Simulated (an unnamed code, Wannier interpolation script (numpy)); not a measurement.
# MnO: cost and accuracy of the Hall conductivities, part 2 of 2

Aim: repeat the whole chain for MnO with tighter settings, and see what each step buys.

unnamed code; PBE, plane waves, spinors with spin–orbit coupling; Wannier interpolation.

So far. Step 5 (SCF on spinors, the unnamed code): The run ends ferromagnetic, in the typed pattern. Step 5 (SCF on spinors, the unnamed code): Against the run before, the free energy moves by -292 meV an atom.

## (7) Berry-phase sums

Level of this step: Wannier interpolation of PBE plane-wave DFT on spinors with spin-orbit coupling, norm-conserving fully relativistic potentials; rigid bands, intrinsic parts; majority spin along the axis (Wannier interpolation script (numpy)).

The script again builds its own model from the overlaps and sums it.

Contents of berry.in:

```
seed = w
model = projections
fermi_energy = 13.41023
temperature = 300
threads = 2
electrons = 13
moments = -0.000 -0.000 4.145  -0.000 -0.000 0.693
meshes = 25 25 25  55 55 55  80 80 80
reduce_mesh = true
outer_window = -6.95 25.38
frozen_window = -6.95 14.87
subspace_iterations = 15
spread_steps = 150
start = atomic
broadening = 0.2
plane = -0.0 -0.5 -0.5  0 1 0  0 0 1
plane_points = 61
node_window = 0.2
node_mesh = 14
tight_binding_limit = true
bands_file = bands.tsv
path = 0 0 0  0.5 0 0.5  0.625 0.25 0.625  0.375 0.375 0.75  0 0 0  0.5 0.5 0.5
check_window = 1.46
```

The run is started by

```sh
> python berry.py berry.in
```

Numbers of over 12 decimals in the logs are rounded to 6 here.

The log of the run:

```text
Wannier interpolation of Berry-phase quantities

 bands 33, functions 20, k-points 125 (5 5 5), neighbours 8
 states in the outer window: 20 to 24; frozen: 13 to 18
 subspace: Omega_I = 13.8622 A^2 after 15 iterations; least singular value of the projections 4.11e-01; spread descent 15 steps; share on the trial orbitals 0.9949
 total spread 16.0997 A^2
   n      centre (A)                     spread (A^2)
   1    0.0000    0.0000    0.0000     2.0456
   2    0.0000    0.0000    0.0000     2.5181
   3    0.0000    0.0000    0.0000     0.5031
   4    0.0000    0.0000    0.0000     0.5413
   5    0.0000    0.0000    0.0000     0.5752
   6    0.0000    0.0000    0.0000     0.7312
[...]
sums are averaged over 16 operations of the point group (8 with time reversal)
 Fermi level of the model for 13 electrons at 300 K: 13.3997 eV (-11 meV from the typed one)

 bands on the path within 1.46 eV of the Fermi level: miss against the run's own, r.m.s. 23.7 meV, largest 113 meV (352 levels)
 model ready after 6 s

 anomalous Hall conductivity at the Fermi level (S/cm)
   mesh            T = 0: yz          zx          xy    |  T: yz          zx          xy       seconds   points summed
   25   25   25          0.0         0.0         7.6  |         0.0         0.0        16.4       5.9     15625
   55   55   55          0.0         0.0     -2186.0  |         0.0         0.0      -200.0       5.9     15750
   80   80   80          0.0         0.0        13.9  |         0.0         0.0       -85.6      15.9     43625
 mesh 25 25 25: spin Hall z:xy x:yz y:zx      -8.1      -3.4      -3.4; orbital    -290.4    -293.8    -292.2; Nernst   0.000   0.000   0.003
 mesh 55 55 55: spin Hall z:xy x:yz y:zx      -3.8      -3.4      -3.4; orbital    -303.0    -303.5    -304.8; Nernst   0.000   0.000  -0.584
 mesh 80 80 80: spin Hall z:xy x:yz y:zx      -6.1      -3.4      -3.4; orbital    -301.3    -300.5    -301.3; Nernst   0.000   0.000  -0.276
 without the off-diagonal position elements, mesh 55 55 55, at T:         0.0         0.0      -199.1
 largest part removed by the averaging on the shifted mesh 25 25 25 (noise of model and mesh): ahc 11, shc 2, ohc 40

 at the Fermi level, T = 300 K: states below 13.000, density of states 0.958 /eV a cell
 anomalous Nernst conductivity yz zx xy (A/(m K)):     0.000     0.000    -0.276
 plasma energies xx yy zz (eV):    3.275    3.275    3.270
 spin moment of the model (muB):    0.000    0.000    4.829
 orbital moment about the atoms (muB):   0.0000   0.0000   0.0044
 spin Hall conductivity ((hbar/e) S/cm); rows current, columns field
   x         0.0        0.0        0.0
             0.0        0.0       -3.4
             0.0        3.4        0.0
   y         0.0        0.0        3.4
             0.0        0.0        0.0
            -3.4        0.0        0.0
   z         0.0       -6.1        0.0
             6.1        0.0        0.0
             0.0        0.0        0.0
 orbital (atom-centred) Hall conductivity ((hbar/e) S/cm); rows current, columns field
   x         0.0        0.0        0.0
             0.0        0.0     -300.5
             0.0      301.3        0.0
   y         0.0        0.0      300.5
             0.0        0.0        0.0
          -301.3        0.0        0.0
   z         0.0     -301.3        0.0
           301.3        0.0        0.0
             0.0        0.0        0.0
[...]
curvature map on 61 x 61 points: largest |Omega| x y z (A^2)      238.3      328.8      330.2

 touching points of neighbouring bands within 0.2 eV: 0 found (1 s; the search isn't exhaustive)
    k (fractional)              lower band  E-EF (eV)  Chern number

 done after 40 s
```

Wall time 40 s (2 threads of Arm Neoverse V1, shared host); peak memory 0.23 GiB.

The model follows the run's bands within 1.46 eV of the Fermi energy to 24 meV r.m.s. and 113 meV at worst, inside the 50 and 400 meV that were set as limits.

On the meshes from coarse to fine the Hall conductivity along the spin axis at 300 K reads 16, -200 and -86 S/cm. The last step changes it by about 134 %, so the sum is not converged.

On the meshes from coarse to fine the spin Hall component z:xy at 300 K reads -8, -4 and -6 (hbar/e) S/cm. The value is small, and the last step changes it by about 2.

## (8) Self-consistent run, the unnamed code

The chain is run anew with the cutoff, the self-consistent mesh and the Wannier mesh raised together, so their effects aren't told apart.

Starting order: parallel moments, majority spin along (0.00, 0.00, 1.00).

Contents of input.yaml:

```yaml
crystal:
  lattice:
    - [0.0, 2.223, 2.223]
    - [2.223, 0.0, 2.223]
    - [2.223, 2.223, 0.0]
  atoms:
    - { symbol: Mn, position: [0.0, 0.0, 0.0], spin: 4.5, spin_axis: [0.0, 0.0, 1.0] }
    - { symbol: O, position: [0.5, 0.5, 0.5] }
kpoints:
  mp_grid: { grid: [10, 10, 10] }
  band_path:
    path:
      - [0.0, 0.0, 0.0]
      - [0.5, 0.0, 0.5]
      - [0.625, 0.25, 0.625]
      - [0.375, 0.375, 0.75]
      - [0.0, 0.0, 0.0]
      - [0.5, 0.5, 0.5]
    npoints: 15
scf:
  occupations: { method: fermi_dirac, width: 0.05 }
  n_extra_bands: 9
  max_iter: 120
hamiltonian:
  xc: pbe
  pseudopotentials: { kind: nc_fr }
magnetization:
  noncollinear: true
  spin_orbit: true
basis:
  ecutwfc: 1310.0
output:
  write_bands: true
  eigenvalues: true
checkpoint:
  write: ck
```

The run is started by

```sh
> dft run input.yaml --threads 2 --pin off --max-ram 5120MiB --backend cpu --events-out ev --progress --plain --runs-dir out
```

The log of the run:

```text
[...]
Crystal: 2 atoms, lattice volume = 21.971 Å³
Basis set: ecut = 1310 eV, 2421 PW (Γ)
Bands: 30, of which v1, the nominal top of the filled ones, is band 21 counted from 1 (20 counted from 0)
Symmetry: 8 space group operations + 8 with time reversal
[...]
k-points: 102 of 1000 (time reversal used)
Projection manifold: j_resolved (fully-relativistic pseudo-atomic orbitals)
[...]
k-point 0: bands = [... 17 lower, 10.0968, 10.1230, 10.6317, 10.6362, 12.9280, 14.1946, 14.2909, 14.3068, ... 5 higher]
  k-point 1: bands = [... 17 lower, 10.2201, 10.3771, 11.1980, 11.2033, 13.6161, 14.3341, 14.4194, 14.4378, ... 5 higher]
  k-point 2: bands = [... 17 lower, 10.4257, 10.6342, 12.0559, 12.0614, 14.4870, 14.7195, 14.7331, 14.9187, ... 5 higher]
  k-point 101: bands = [... 17 lower, 11.0547, 11.2285, 11.2800, 11.4010, 12.7023, 15.5506, 15.7420, 15.9776, ... 5 higher]
[key lines of the parts left out:]
SCF converged after 11 iterations
Magnetization: |M| = 4.8268 μB,  M = (-0.0000, +0.0000, +4.8268) μB
Free energy (F): -3413.833407 eV
Fermi energy:    13.367440 eV
```

It took 55 s on 2 threads; peak memory 0.73 GiB; 1.8 min of CPU time.

Read from the output:

| Quantity | Value |
| --- | --- |
| Fermi energy | 13.37 eV |
| magnetization | 4.827 μB |

The run ends ferromagnetic, in the typed pattern.

Against the run before, the free energy moves by -47 meV an atom.

## (9) The Wannier set

The Wannier step is made anew for this run.

Trial orbitals: Mn 4s, Mn 3d, O 2s and O 2p (20 spinor functions). The windows are counted from the Fermi energy of the run before: outer to 13.1 eV above it, frozen to 1.2 eV.

input.yaml, the sections that differ from step 8:

```yaml
kpoints:
  mp_grid: { grid: [10, 10, 10] }
checkpoint:
  read: ck
  post_process_only: true
output:
  wannier:
    kmesh: [7, 7, 7]
    projections:
      - { species: Mn, l: s, shell: 4 }
      - { species: Mn, l: d, shell: 3 }
      - { species: O, l: s, shell: 2 }
      - { species: O, l: p, shell: 2 }
    seedname: w
    disentanglement:
      window: [-6.96, 26.43]
      frozen_window: [-6.96, 14.61]
      conv_tol: 1.0e-07
      mix: 1.0
    minimise: true
    conv_tol: 1.0e-05
    max_iter: 1500
    write_tb: true
    ahc: { kmesh: [21, 21, 21], sigma_tolerance_s_per_cm: 50.0 }
# crystal, scf, hamiltonian, magnetization, basis: as in step 8
```

The log of the run:

```text
[...]
Crystal: 2 atoms, lattice volume = 21.971 Å³
Basis set: ecut = 1310 eV, 2421 PW (Γ)
Bands: 30, of which v1, the nominal top of the filled ones, is band 21 counted from 1 (20 counted from 0)
Symmetry: 8 space group operations + 8 with time reversal
[...]
k-points: 102 of 1000 (time reversal used)
Projection manifold: j_resolved (fully-relativistic pseudo-atomic orbitals)
[...]
k-point 0: bands = [... 17 lower, 10.0968, 10.1230, 10.6317, 10.6362, 12.9280, 14.1946, 14.2909, 14.3068, ... 5 higher]
  k-point 1: bands = [... 17 lower, 10.2201, 10.3771, 11.1980, 11.2033, 13.6161, 14.3341, 14.4194, 14.4378, ... 5 higher]
  k-point 2: bands = [... 17 lower, 10.4257, 10.6342, 12.0559, 12.0614, 14.4870, 14.7195, 14.7331, 14.9187, ... 5 higher]
  k-point 101: bands = [... 17 lower, 11.0547, 11.2285, 11.2800, 11.4010, 12.7023, 15.5506, 15.7420, 15.9776, ... 5 higher]
[...]
[key lines of the parts left out:]
Magnetization: |M| = 4.8268 μB,  M = (-0.0000, +0.0000, +4.8268) μB
Free energy (F): -3413.833407 eV
Fermi energy:    13.367440 eV
```

It took 96 s on 2 threads; peak memory 1.5 GiB.

Read from the output:

* gauge-invariant spread: 12.25 Å²
* total spread: 13.77 Å²
* line searches of the spread: 31
* subspace iterations: 27
* mean miss of frozen states between mesh points: 7.79e-4 eV

The run warns that some states missed the solver's threshold; the test on the path below shows whether that reached the model.

## (10) Berry-phase sums

The script again builds its own model from the overlaps and sums it.

Contents of berry.in:

```
seed = w
model = projections
fermi_energy = 13.36744
temperature = 300
threads = 2
electrons = 13
moments = 0.000 -0.000 4.132  0.000 0.000 0.686
meshes = 28 28 28  56 56 56  84 84 84
reduce_mesh = true
outer_window = -6.96 25.19
frozen_window = -6.96 14.86
subspace_iterations = 15
spread_steps = 150
start = atomic
broadening = 0.1
plane = -0.5 -0.0 -0.5  1 0 0  0 0 1
plane_points = 61
node_window = 0.2
node_mesh = 14
tight_binding_limit = true
bands_file = bands.tsv
path = 0 0 0  0.5 0 0.5  0.625 0.25 0.625  0.375 0.375 0.75  0 0 0  0.5 0.5 0.5
check_window = 1.49
```

The run is started by

```sh
> python berry.py berry.in
```

The log of the run:

```text
Wannier interpolation of Berry-phase quantities

 bands 33, functions 20, k-points 343 (7 7 7), neighbours 8
 states in the outer window: 20 to 24; frozen: 13 to 18
 subspace: Omega_I = 14.6305 A^2 after 15 iterations; least singular value of the projections 4.05e-01; spread descent 19 steps; share on the trial orbitals 0.9949
 total spread 16.8737 A^2
   n      centre (A)                     spread (A^2)
   1    0.0000    0.0000    0.0000     2.2702
   2    0.0000    0.0000    0.0000     2.6937
   3    0.0000    0.0000    0.0000     0.5161
   4    0.0000    0.0000    0.0000     0.5493
   5    0.0000    0.0000    0.0000     0.5858
   6    0.0000    0.0000    0.0000     0.7830
[...]
sums are averaged over 16 operations of the point group (8 with time reversal)
 Fermi level of the model for 13 electrons at 300 K: 13.3936 eV (+26 meV from the typed one)

 bands on the path within 1.49 eV of the Fermi level: miss against the run's own, r.m.s. 7.7 meV, largest 43 meV (360 levels)
 model ready after 11 s

 anomalous Hall conductivity at the Fermi level (S/cm)
   mesh            T = 0: yz          zx          xy    |  T: yz          zx          xy       seconds   points summed
   28   28   28          0.0         0.0        16.5  |         0.0         0.0        24.6       8.6     21952
   56   56   56          0.0         0.0         9.3  |         0.0         0.0      -163.7       8.0     20237
   84   84   84          0.0         0.0         9.8  |         0.0         0.0       -39.4      21.7     55909
 mesh 28 28 28: spin Hall z:xy x:yz y:zx     -10.0      -3.6      -3.6; orbital    -290.9    -296.4    -292.8; Nernst   0.000   0.000   0.117
 mesh 56 56 56: spin Hall z:xy x:yz y:zx      -7.3      -3.6      -3.6; orbital    -298.4    -296.1    -299.2; Nernst   0.000   0.000  -0.249
 mesh 84 84 84: spin Hall z:xy x:yz y:zx      -8.9      -3.5      -3.5; orbital    -280.2    -280.9    -281.1; Nernst   0.000   0.000  -0.215
 without the off-diagonal position elements, mesh 56 56 56, at T:         0.0         0.0      -162.8
 largest part removed by the averaging on the shifted mesh 28 28 28 (noise of model and mesh): ahc 18, shc 3, ohc 27

 at the Fermi level, T = 300 K: states below 13.000, density of states 0.929 /eV a cell
 anomalous Nernst conductivity yz zx xy (A/(m K)):     0.000     0.000    -0.215
 plasma energies xx yy zz (eV):    3.284    3.284    3.278
 spin moment of the model (muB):    0.000    0.000    4.828
 orbital moment about the atoms (muB):   0.0000   0.0000   0.0045
 spin Hall conductivity ((hbar/e) S/cm); rows current, columns field
   x         0.0        0.0        0.0
             0.0        0.0       -3.5
             0.0        3.5        0.0
   y         0.0        0.0        3.5
             0.0        0.0        0.0
            -3.5        0.0        0.0
   z         0.0       -8.9        0.0
             8.9        0.0        0.0
             0.0        0.0        0.0
 orbital (atom-centred) Hall conductivity ((hbar/e) S/cm); rows current, columns field
   x         0.0        0.0        0.0
             0.0        0.0     -280.9
             0.0      281.1        0.0
   y         0.0        0.0      280.9
             0.0        0.0        0.0
          -281.1        0.0        0.0
   z         0.0     -280.2        0.0
           280.2        0.0        0.0
             0.0        0.0        0.0
[...]
curvature map on 61 x 61 points: largest |Omega| x y z (A^2)     3299.5     2270.4     3311.1

 touching points of neighbouring bands within 0.2 eV: 0 found (1 s; the search isn't exhaustive)
    k (fractional)              lower band  E-EF (eV)  Chern number

 done after 60 s
```

The job ended after 60 s (2 threads; peak memory 0.36 GiB; 1.8 min of CPU time).

Counting electrons on the dense mesh moves the Fermi energy by +26 meV from the typed one; the mesh and smearing of the self-consistent run and the miss of the model all enter. All sums of the script use the moved value.

The model follows the run's bands within 1.49 eV of the Fermi energy to 7.7 meV r.m.s. and 43 meV at worst, inside the 50 and 400 meV that were set as limits.

On the meshes from coarse to fine the Hall conductivity along the spin axis at 300 K reads 25, -164 and -39 S/cm. The last step changes it by about 315 %, so the sum is not converged.

On the meshes from coarse to fine the spin Hall component z:xy at 300 K reads -10, -7 and -9 (hbar/e) S/cm. The value is small, and the last step changes it by about 2.

## (11) Trends

```tsv
run	Hall conductivity along the spin axis (S/cm)	spin Hall conductivity ((hbar/e) S/cm)	miss along the path near the Fermi energy, r.m.s. (eV)	core-minutes
910 eV, SCF 7×7×7, Wannier 4×4×4	-44	-8	0.0373	2.9
1040 eV, SCF 8×8×8, Wannier 5×5×5	-86	-6	0.0237	3.9
1310 eV, SCF 10×10×10, Wannier 7×7×7	-39	-9	0.00769	7.0
```

The runs together. Table of anomalous Hall conductivity by shift of the Fermi energy, zero at the neutral filling:

```tsv
shift of the Fermi energy (eV)	910 eV, SCF 7×7×7, Wannier 4×4×4 (S/cm)	1040 eV, SCF 8×8×8, Wannier 5×5×5 (S/cm)	1310 eV, SCF 10×10×10, Wannier 7×7×7 (S/cm)
-1.50	-131	-118	-104
-1.35	-139	-137	-95.6
-1.20	-105	-64.1	-84.4
-1.05	-177	-82.7	-156
-0.95	-194	-90	-103
-0.80	-125	-109	-60.9
-0.65	-123	-121	-80.1
-0.50	-127	-117	-70.2
-0.35	-129	-106	-57.9
-0.20	-103	-55.9	-85.7
-0.05	-44.6	-97.3	-61.3
0.00	-43.8	-85.6	-39.4
0.05	-45.8	-58.8	-33.3
0.20	-4.4	-4.5	-4.7
0.35	-5.2	-5	-4.7
0.50	-7	-6.5	-6.3
0.65	-10.3	-9	-9.2
0.80	-65.3	-22.7	-53.7
0.95	-212	-37.1	-30.9
1.05	-74.2	-36.3	-24
1.20	-20.6	-96.5	-69.3
1.35	-21.7	-118	-110
1.50	-94	-118	-220
```

## (12) Outcome

* Hall conductivity along the spin axis, 910 eV, SCF 7×7×7, Wannier 4×4×4: -44 S/cm, in doubt
* Hall conductivity along the spin axis, 1040 eV, SCF 8×8×8, Wannier 5×5×5: -86 S/cm, in doubt
* Hall conductivity along the spin axis, 1310 eV, SCF 10×10×10, Wannier 7×7×7: -39 S/cm, in doubt

What this shows: From the first to the last of the runs compared the Hall conductivity along the spin axis goes from -44 to -39 S/cm, at 2.4 times the cost; the last two runs differ by about 47, less than the last mesh step of their own sums (124), so at the Fermi energy no effect of these settings is shown. In doubt for 910 eV, SCF 7×7×7, Wannier 4×4×4: the Hall value (not converged in the mesh). In doubt for 1040 eV, SCF 8×8×8, Wannier 5×5×5: the Hall value (not converged in the mesh). In doubt for 1310 eV, SCF 10×10×10, Wannier 7×7×7: the Hall value (not converged in the mesh). The spin Hall value goes -8 → -6 → -9. The net moment goes 4.80 → 4.85 → 4.83 μB, and the miss along the path 37 → 24 → 7.7 meV. Only the intrinsic part is computed; wherever there are carriers, scattering adds side-jump and skew parts of either sign. The typed magnetic state was kept; it was not shown to be the lowest, and a real sample may order otherwise. Without a Hubbard U, semilocal functionals describe the d shells of such compounds poorly.

[Logs and program files are shortened in this print: banners, set-up blocks, solver, clock and traceback lines can be left out without a mark of their own.]

[Logs are printed without paths, hosts, clocks, repeated set-up lines and the standing remarks that a program may print on its own settings, such as how far it seeks lower states.]

[Hosts, paths, dates, database ids (printed as entryN), source tags and the programs' standing remarks are cut or masked in the printed files.]

[Where a cell is said to come from a database of computed structures, the database is the Materials Project.]

[Lattice constants of own cells that a recipe calls measured were typed without a cited source.]
